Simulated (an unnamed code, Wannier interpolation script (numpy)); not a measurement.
## Mo: Hall response at cheaper and tighter settings

Aim: repeat the whole chain for Mo with tighter settings, and see what each step buys.

Main program and level: unnamed code; PBE, plane waves, spinors with spin–orbit coupling; Wannier interpolation.

## (1) The starting structure

It takes space group Im-3m (No. 229, cubic). The conventional cell has a = 3.147 Å, b = 3.147 Å, c = 3.147 Å, α = 90.00°, β = 90.00°, γ = 90.00°. Mo has 8 Mo at 2.73 Å nearest.

The cell is taken from the Crystallography Open Database. 

## (2) SCF on spinors, the unnamed code

Without spin–orbit coupling the spin Hall conductivity of a non-magnetic crystal vanishes, so the run uses two-component states. It also sets the energy scale for the windows of the Wannier step. A path through the zone is solved too, as a test for the model.

input.yaml reads:

```yaml
crystal:
  lattice:
    - [-1.573415, 1.573415, 1.573415]
    - [1.573415, -1.573415, 1.573415]
    - [1.573415, 1.573415, -1.573415]
  atoms:
    - { symbol: Mo, position: [0.0, 0.0, 0.0] }
kpoints:
  mp_grid: { grid: [8, 8, 8] }
  band_path:
    path:
      - [0.0, 0.0, 0.0]
      - [0.5, -0.5, 0.5]
      - [0.0, 0.0, 0.5]
      - [0.0, 0.0, 0.0]
      - [0.25, 0.25, 0.25]
      - [0.5, -0.5, 0.5]
    npoints: 15
scf:
  occupations: { method: fermi_dirac, width: 0.05 }
  n_extra_bands: 14
  max_iter: 120
hamiltonian:
  xc: pbe
magnetization:
  noncollinear: true
  spin_orbit: true
output:
  write_bands: true
  eigenvalues: true
checkpoint:
  write: ck
```

Command:

```console
dft run input.yaml --threads 2 --pin off --max-ram 5120MiB --backend cpu --events-out ev --progress --plain --runs-dir out
```

Numbers of over 12 decimals in the logs are rounded to 6 here.

The log of the run:

```text
scf.n_extra_bands = 14 over 14 filled bands (N_el = 14.0): the run solves 28 bands
Engine: dft, aarch64-unknown-linux-gnu
Pseudopotentials: kind: paw_fr
Pseudopotential: Mo, paw_fr, valence charge 14, recommended cutoff 420 eV (normal), Mo.paw#standard-fr
Functional definition: PBE
  parameter kappa = 0.804
  parameter beta = 0.066725
  exchange = pbe_x(kappa = kappa, mu = beta*pi^2/3)
[...]
k-point 0: bands = [... 10 lower, 19.7667, 19.7667, 19.7667, 19.7667, 19.9073, 19.9073, 22.8579, 22.8579, ... 10 higher]
  k-point 1: bands = [... 10 lower, 19.4433, 19.4433, 19.7211, 19.7211, 20.4644, 20.4644, 22.4216, 22.4216, ... 10 higher]
  k-point 2: bands = [... 10 lower, 18.6770, 18.6770, 19.6155, 19.6155, 22.2283, 22.2283, 22.3366, 22.3366, ... 10 higher]
  k-point 28: bands = [... 10 lower, 15.7264, 15.7264, 25.1152, 25.1152, 25.1152, 25.1152, 25.3175, 25.3175, ... 10 higher]
[key lines of the parts left out:]
SCF converged after 7 iterations
Magnetization: |M| = 0.0000 μB,  M = (+0.0000, +0.0000, +0.0000) μB
Free energy (F): -4957.172305 eV
Fermi energy:    21.070909 eV
```

Elapsed: 2.3 s, on 2 threads of Arm Neoverse V2, shared host; peak memory 0.29 GiB.

Read from the output:

```
Fermi energy : 21.07 eV
```

The run, held to time reversal, converged; its Fermi energy lies at 21.07 eV on this program's zero.

## (3) The Wannier set

Hall sums need up to millions of k-points, far too many to solve directly. Wannier functions carry the Hamiltonian from a coarse mesh to any point. States in the frozen window are kept exactly on the mesh, and the wide outer window gives the s and p orbitals states to project on.

Trial orbitals: Mo 5s, Mo 5p and Mo 4d (18 spinor functions). The windows are counted from the Fermi energy of the run before: outer to 39.9 eV above it, frozen to 2.0 eV.

input.yaml, the sections that differ from step 2:

```yaml
kpoints:
  mp_grid: { grid: [8, 8, 8] }
checkpoint:
  read: ck
output:
  wannier:
    kmesh: [5, 5, 5]
    projections:
      - { species: Mo, l: s, shell: 5 }
      - { species: Mo, l: p, shell: 5 }
      - { species: Mo, l: d, shell: 4 }
    seedname: w
    disentanglement: { window: [13.8, 60.95], frozen_window: [13.8, 23.07] }
# crystal, scf, hamiltonian, magnetization: as in step 2
```

The log of the run:

```text
Mo: the file doesn't list 5p, so it is added from the neutral free atom; the dataset's partial waves leave at most 2.4e-3 of an orbital's norm unspanned inside its sphere
[...]
Crystal: 1 atoms, lattice volume = 15.581 Å³
Basis set: ecut = 420 eV, 321 PW (Γ)
Bands: 28, of which v1, the nominal top of the filled ones, is band 14 counted from 1 (13 counted from 0)
[...]
k-point 0: bands = [... 10 lower, 19.7667, 19.7667, 19.7667, 19.7667, 19.9073, 19.9073, 22.8579, 22.8579, ... 10 higher]
  k-point 1: bands = [... 10 lower, 19.4433, 19.4433, 19.7211, 19.7211, 20.4644, 20.4644, 22.4216, 22.4216, ... 10 higher]
  k-point 2: bands = [... 10 lower, 18.6770, 18.6770, 19.6154, 19.6154, 22.2282, 22.2282, 22.3366, 22.3366, ... 10 higher]
  k-point 28: bands = [... 10 lower, 15.7264, 15.7264, 25.1151, 25.1151, 25.1151, 25.1151, 25.3174, 25.3174, ... 10 higher]
[key lines of the parts left out:]
SCF converged after 2 iterations
Magnetization: |M| = 0.0000 μB,  M = (+0.0000, +0.0000, +0.0000) μB
Free energy (F): -4957.172305 eV
Fermi energy:    21.070889 eV
```

Run time: 5.5 s. Hardware: 2 threads; peak memory 0.48 GiB.

The run wrote the overlaps, projections and energies for the next step.

## (4) Berry-phase sums

Now the model is summed over the zone. Several meshes show the convergence; the finer ones use the symmetry of the state to skip equivalent points.

A script picks the subspace from the projections, lowers the spread by a short descent, and takes spin and orbital operators from the orthonormalised projections. Pairs of states closer than 0.02 eV are damped in the spin and orbital sums (the key broadening serves the optics alone). Meshes are rounded to multiples of the Wannier mesh, and the results are averaged over the point group, which imposes its zeros and equalities. The tops of the windows are set anew from the energies on the Wannier mesh. The key l_leaves_out drops the listed p shells from the orbital operator. 

berry.in reads:

```
seed = w
model = projections
fermi_energy = 21.07091
temperature = 300
threads = 2
electrons = 6
meshes = 35 35 35  75 75 75  115 115 115
reduce_mesh = true
outer_window = 13.8 57.94
frozen_window = 13.8 23.07
subspace_iterations = 15
spread_steps = 150
start = atomic
l_leaves_out = 2  # p shells of the metals
broadening = 0.1
bands_file = bands.tsv
path = 0 0 0  0.5 -0.5 0.5  -0 0 0.5  0 0 0  0.25 0.25 0.25  0.5 -0.5 0.5
check_window = 1.5
```

Command:

```console
python berry.py berry.in
```

The log of the run:

```text
Wannier interpolation of Berry-phase quantities

 bands 44, functions 18, k-points 125 (5 5 5), neighbours 12
 states in the outer window: 30 to 34; frozen: 4 to 12
 subspace: Omega_I = 16.5651 A^2 after 15 iterations; least singular value of the projections 3.23e-02; spread descent 24 steps; share on the trial orbitals 0.9931
 total spread 26.7351 A^2
   n      centre (A)                     spread (A^2)
   1    0.0000    0.0000    0.0000     1.9242
   2    0.0000    0.0000    0.0000     1.9242
   3    0.0000    0.0000    0.0000     2.2804
   4    0.0000    0.0000    0.0000     2.2804
   5    0.0000    0.0000    0.0000     2.2807
   6    0.0000    0.0000    0.0000     2.2807
[...]
sums are averaged over 96 operations of the point group (48 with time reversal)
 Fermi level of the model for 6 electrons at 300 K: 21.2301 eV (+159 meV from the typed one)

 bands on the path within 1.5 eV of the Fermi level: miss against the run's own, r.m.s. 56.2 meV, largest 318 meV (400 levels)
 model ready after 5 s

 anomalous Hall conductivity at the Fermi level (S/cm)
   mesh            T = 0: yz          zx          xy    |  T: yz          zx          xy       seconds   points summed
   35   35   35          0.0         0.0         0.0  |         0.0         0.0         0.0       9.8     42875
   75   75   75          0.0         0.0         0.0  |         0.0         0.0         0.0       3.5     15000
  115  115  115          0.0         0.0         0.0  |         0.0         0.0         0.0      10.2     45500
 mesh 35 35 35: spin Hall z:xy x:yz y:zx    -244.9    -244.9    -244.9; orbital    4326.7    4326.7    4326.7; Nernst   0.000   0.000   0.000
 mesh 75 75 75: spin Hall z:xy x:yz y:zx    -251.8    -251.8    -251.8; orbital    4320.8    4320.8    4320.8; Nernst   0.000   0.000   0.000
 mesh 115 115 115: spin Hall z:xy x:yz y:zx    -251.7    -251.7    -251.7; orbital    4322.9    4322.9    4322.9; Nernst   0.000   0.000   0.000
 largest part removed by the averaging on the shifted mesh 35 35 35 (noise of model and mesh): ahc 0, shc 13, ohc 37

 at the Fermi level, T = 300 K: states below 5.998, density of states 0.575 /eV a cell
[...]
plasma energies xx yy zz (eV):    8.607    8.607    8.607
[...]
spin Hall conductivity ((hbar/e) S/cm); rows current, columns field
   x         0.0        0.0        0.0
             0.0        0.0     -251.7
             0.0      251.7        0.0
   y         0.0        0.0      251.7
             0.0        0.0        0.0
          -251.7        0.0        0.0
   z         0.0     -251.7        0.0
           251.7        0.0        0.0
             0.0        0.0        0.0
 orbital (atom-centred) Hall conductivity ((hbar/e) S/cm); rows current, columns field
   x         0.0        0.0        0.0
             0.0        0.0     4322.9
             0.0    -4322.9        0.0
   y         0.0        0.0    -4322.9
             0.0        0.0        0.0
          4322.9        0.0        0.0
   z         0.0     4322.9        0.0
         -4322.9        0.0        0.0
             0.0        0.0        0.0
[...]
done after 28 s
```

It took 29 s on 2 threads; peak memory 0.27 GiB.

The model misses the run's bands near the Fermi energy by more than 50 meV r.m.s. or 400 meV, so its sums are not taken as properties.

Numbers from this step:

```
least singular value of the projections            : 0.03232
miss along the path near the Fermi energy, r.m.s.  : 0.05624 eV
miss along the path near the Fermi energy, largest : 0.3175 eV
```

## (5) Self-consistent run, the unnamed code

The chain is run anew with the self-consistent mesh, the Wannier mesh and the top of the frozen window raised together, so their effects aren't told apart.

input.yaml, the sections that differ from step 3:

```yaml
kpoints:
  mp_grid: { grid: [9, 9, 9] }
  band_path:
    path:
      - [0.0, 0.0, 0.0]
      - [0.5, -0.5, 0.5]
      - [0.0, 0.0, 0.5]
      - [0.0, 0.0, 0.0]
      - [0.25, 0.25, 0.25]
      - [0.5, -0.5, 0.5]
    npoints: 15
output:
  write_bands: true
  eigenvalues: true
checkpoint:
  write: ck
# crystal, scf, hamiltonian, magnetization: as in step 3
```

Command:

```console
dft run input.yaml --threads 2 --pin off --max-ram 5120MiB --backend cpu --events-out ev --progress --plain --runs-dir out
```

The log of the run:

```text
[...]
Crystal: 1 atoms, lattice volume = 15.581 Å³
Basis set: ecut = 420 eV, 321 PW (Γ)
Bands: 28, of which v1, the nominal top of the filled ones, is band 14 counted from 1 (13 counted from 0)
Symmetry: 48 space group operations + 48 with time reversal
[...]
k-points: 35 of 729
Projection manifold: j_resolved (fully-relativistic pseudo-atomic orbitals)
[...]
k-point 0: bands = [... 10 lower, 19.7650, 19.7650, 19.7650, 19.7650, 19.9056, 19.9056, 22.8571, 22.8571, ... 10 higher]
  k-point 1: bands = [... 10 lower, 19.5108, 19.5108, 19.7434, 19.7434, 20.3311, 20.3311, 22.4838, 22.4838, ... 10 higher]
  k-point 2: bands = [... 10 lower, 18.8526, 18.8526, 19.5547, 19.5547, 21.7647, 21.7647, 22.2651, 22.2651, ... 10 higher]
  k-point 34: bands = [... 10 lower, 15.9631, 15.9631, 24.3737, 24.3737, 24.5184, 24.5184, 24.9663, 24.9663, ... 10 higher]
[key lines of the parts left out:]
SCF converged after 7 iterations
Magnetization: |M| = 0.0000 μB,  M = (+0.0000, +0.0000, +0.0000) μB
Free energy (F): -4957.208787 eV
Fermi energy:    21.157514 eV
```

Run time: 2.4 s. Hardware: 2 threads; peak memory 0.3 GiB.

Read from the output:

```yaml
fermi_energy: 21.16 eV
```

The run, held to time reversal, converged; its Fermi energy lies at 21.16 eV on this program's zero.

Against the run before, the free energy moves by -36 meV an atom.

## (6) Overlaps and projections

The Wannier step is made anew for this run.

Trial orbitals: Mo 5s, Mo 5p and Mo 4d (18 spinor functions). The windows are counted from the Fermi energy of the run before: outer to 39.9 eV above it, frozen to 3.0 eV.

input.yaml, the sections that differ from step 5:

```yaml
kpoints:
  mp_grid: { grid: [9, 9, 9] }
checkpoint:
  read: ck
output:
  wannier:
    kmesh: [6, 6, 6]
    projections:
      - { species: Mo, l: s, shell: 5 }
      - { species: Mo, l: p, shell: 5 }
      - { species: Mo, l: d, shell: 4 }
    seedname: w
    disentanglement: { window: [13.8, 61.04], frozen_window: [13.8, 24.16] }
# crystal, scf, hamiltonian, magnetization: as in step 5
```

The log of the run:

```text
[...]
Crystal: 1 atoms, lattice volume = 15.581 Å³
Basis set: ecut = 420 eV, 321 PW (Γ)
Bands: 28, of which v1, the nominal top of the filled ones, is band 14 counted from 1 (13 counted from 0)
Symmetry: 48 space group operations + 48 with time reversal
[...]
k-points: 35 of 729
Projection manifold: j_resolved (fully-relativistic pseudo-atomic orbitals)
[...]
k-point 0: bands = [... 10 lower, 19.7650, 19.7650, 19.7650, 19.7650, 19.9056, 19.9056, 22.8571, 22.8571, ... 10 higher]
  k-point 1: bands = [... 10 lower, 19.5108, 19.5108, 19.7435, 19.7435, 20.3312, 20.3312, 22.4839, 22.4839, ... 10 higher]
  k-point 2: bands = [... 10 lower, 18.8526, 18.8526, 19.5547, 19.5547, 21.7648, 21.7648, 22.2651, 22.2651, ... 10 higher]
  k-point 34: bands = [... 10 lower, 15.9631, 15.9631, 24.3737, 24.3737, 24.5185, 24.5185, 24.9663, 24.9663, ... 10 higher]
[key lines of the parts left out:]
SCF converged after 2 iterations
Magnetization: |M| = 0.0000 μB,  M = (+0.0000, +0.0000, +0.0000) μB
Free energy (F): -4957.208787 eV
Fermi energy:    21.157544 eV
```

Elapsed: 9.1 s, on 2 threads; peak memory 0.64 GiB; 15 s of CPU time.

The run wrote the overlaps, projections and energies for the next step.

## (7) Interpolation on dense meshes

The script again builds its own model from the overlaps and sums it.

berry.in reads:

```
seed = w
model = projections
fermi_energy = 21.15751
temperature = 300
threads = 2
electrons = 6
meshes = 36 36 36  78 78 78  114 114 114
reduce_mesh = true
outer_window = 13.8 60.29
frozen_window = 13.8 24.16
subspace_iterations = 15
spread_steps = 150
start = atomic
l_leaves_out = 2  # p shells of the metals
broadening = 0.05
bands_file = bands.tsv
path = 0 0 0  0.5 -0.5 0.5  -0 0 0.5  0 0 0  0.25 0.25 0.25  0.5 -0.5 0.5
check_window = 1.5
```

Command:

```console
python berry.py berry.in
```

The log of the run:

```text
Wannier interpolation of Berry-phase quantities

 bands 46, functions 18, k-points 216 (6 6 6), neighbours 12
 states in the outer window: 30 to 36; frozen: 4 to 12
 subspace: Omega_I = 16.6203 A^2 after 15 iterations; least singular value of the projections 2.83e-02; spread descent 27 steps; share on the trial orbitals 0.9895
 total spread 26.8457 A^2
   n      centre (A)                     spread (A^2)
   1    0.0000    0.0000    0.0000     1.9184
   2    0.0000    0.0000    0.0000     1.9184
   3    0.0000    0.0000    0.0000     2.2501
   4    0.0000    0.0000    0.0000     2.2501
   5    0.0000    0.0000    0.0000     2.2502
   6    0.0000    0.0000    0.0000     2.2502
[...]
sums are averaged over 96 operations of the point group (48 with time reversal)
 Fermi level of the model for 6 electrons at 300 K: 21.2052 eV (+48 meV from the typed one)

 bands on the path within 1.5 eV of the Fermi level: miss against the run's own, r.m.s. 8.2 meV, largest 33 meV (404 levels)
 model ready after 8 s

 anomalous Hall conductivity at the Fermi level (S/cm)
   mesh            T = 0: yz          zx          xy    |  T: yz          zx          xy       seconds   points summed
   36   36   36          0.0         0.0         0.0  |         0.0         0.0         0.0      11.0     46656
   78   78   78          0.0         0.0         0.0  |         0.0         0.0         0.0       4.4     18144
  114  114  114          0.0         0.0         0.0  |         0.0         0.0         0.0      11.2     47520
 mesh 36 36 36: spin Hall z:xy x:yz y:zx    -264.3    -264.3    -264.3; orbital    4329.4    4329.4    4329.4; Nernst   0.000   0.000   0.000
 mesh 78 78 78: spin Hall z:xy x:yz y:zx    -263.7    -263.7    -263.7; orbital    4332.0    4332.0    4332.0; Nernst   0.000   0.000   0.000
 mesh 114 114 114: spin Hall z:xy x:yz y:zx    -265.3    -265.3    -265.3; orbital    4330.4    4330.4    4330.4; Nernst   0.000   0.000   0.000
 largest part removed by the averaging on the shifted mesh 36 36 36 (noise of model and mesh): ahc 0, shc 17, ohc 91

 at the Fermi level, T = 300 K: states below 6.001, density of states 0.585 /eV a cell
[...]
plasma energies xx yy zz (eV):    8.690    8.690    8.690
[...]
spin Hall conductivity ((hbar/e) S/cm); rows current, columns field
   x         0.0        0.0        0.0
             0.0        0.0     -265.3
             0.0      265.3        0.0
   y         0.0        0.0      265.3
             0.0        0.0        0.0
          -265.3        0.0        0.0
   z         0.0     -265.3        0.0
           265.3        0.0        0.0
             0.0        0.0        0.0
 orbital (atom-centred) Hall conductivity ((hbar/e) S/cm); rows current, columns field
   x         0.0        0.0        0.0
             0.0        0.0     4330.4
             0.0    -4330.4        0.0
   y         0.0        0.0    -4330.4
             0.0        0.0        0.0
          4330.4        0.0        0.0
   z         0.0     4330.4        0.0
         -4330.4        0.0        0.0
             0.0        0.0        0.0
[...]
done after 35 s
```

Wall time 35 s (2 threads); peak memory 0.46 GiB; 64 s of CPU time.

Counting electrons on the dense mesh moves the Fermi energy by +48 meV from the typed one; the mesh and smearing of the self-consistent run and the miss of the model all enter. All sums of the script use the moved value.

The model follows the run's bands within 1.5 eV of the Fermi energy to 8.2 meV r.m.s. and 33 meV at worst, inside the 50 and 400 meV that were set as limits.

On the meshes from coarse to fine the spin Hall component z:xy at 300 K reads -264, -264 and -265 (hbar/e) S/cm. The last step changes it by under 1 %, so at the Fermi energy the sum has settled for this model.

## (8) The state with spin–orbit coupling, the unnamed code

The chain is run anew with the self-consistent mesh, the Wannier mesh and the top of the frozen window raised together, so their effects aren't told apart.

input.yaml, the sections that differ from step 6:

```yaml
kpoints:
  mp_grid: { grid: [12, 12, 12] }
  band_path:
    path:
      - [0.0, 0.0, 0.0]
      - [0.5, -0.5, 0.5]
      - [0.0, 0.0, 0.5]
      - [0.0, 0.0, 0.0]
      - [0.25, 0.25, 0.25]
      - [0.5, -0.5, 0.5]
    npoints: 15
output:
  write_bands: true
  eigenvalues: true
checkpoint:
  write: ck
# crystal, scf, hamiltonian, magnetization: as in step 6
```

Command:

```console
dft run input.yaml --threads 2 --pin off --max-ram 5120MiB --backend cpu --events-out ev --progress --plain --runs-dir out
```

The log of the run:

```text
[...]
Crystal: 1 atoms, lattice volume = 15.581 Å³
Basis set: ecut = 420 eV, 321 PW (Γ)
Bands: 28, of which v1, the nominal top of the filled ones, is band 14 counted from 1 (13 counted from 0)
Symmetry: 48 space group operations + 48 with time reversal
[...]
k-points: 72 of 1728
Projection manifold: j_resolved (fully-relativistic pseudo-atomic orbitals)
[...]
k-point 0: bands = [... 10 lower, 19.7714, 19.7714, 19.7714, 19.7714, 19.9119, 19.9119, 22.8617, 22.8617, ... 10 higher]
  k-point 1: bands = [... 10 lower, 19.6342, 19.6342, 19.7843, 19.7843, 20.1218, 20.1218, 22.6226, 22.6226, ... 10 higher]
  k-point 2: bands = [... 10 lower, 19.2105, 19.2105, 19.6345, 19.6345, 20.9508, 20.9508, 22.2869, 22.2869, ... 10 higher]
  k-point 71: bands = [... 10 lower, 15.7282, 15.7282, 25.1213, 25.1213, 25.1213, 25.1213, 25.3235, 25.3235, ... 10 higher]
[key lines of the parts left out:]
SCF converged after 7 iterations
Magnetization: |M| = 0.0000 μB,  M = (+0.0000, +0.0000, +0.0000) μB
Free energy (F): -4957.207386 eV
Fermi energy:    21.144010 eV
```

The job ended after 3.4 s (2 threads; peak memory 0.34 GiB).

This step gave:

```yaml
fermi_energy: 21.14 eV
```

The run, held to time reversal, converged; its Fermi energy lies at 21.14 eV on this program's zero.

Against the run before, the free energy moves by 1.4 meV an atom.

(Part 1 of 2 ends here.)

[Logs and program files are shortened in this print: banners, set-up blocks, solver, clock and traceback lines can be left out without a mark of their own.]

[Logs are printed without paths, hosts, clocks, repeated set-up lines and the standing remarks that a program may print on its own settings, such as how far it seeks lower states.]

[Hosts, paths, dates, database ids (printed as entryN), source tags and the programs' standing remarks are cut or masked in the printed files.]

[Where a cell is said to come from a database of computed structures, the database is the Materials Project.]

[Lattice constants of own cells that a recipe calls measured were typed without a cited source.]
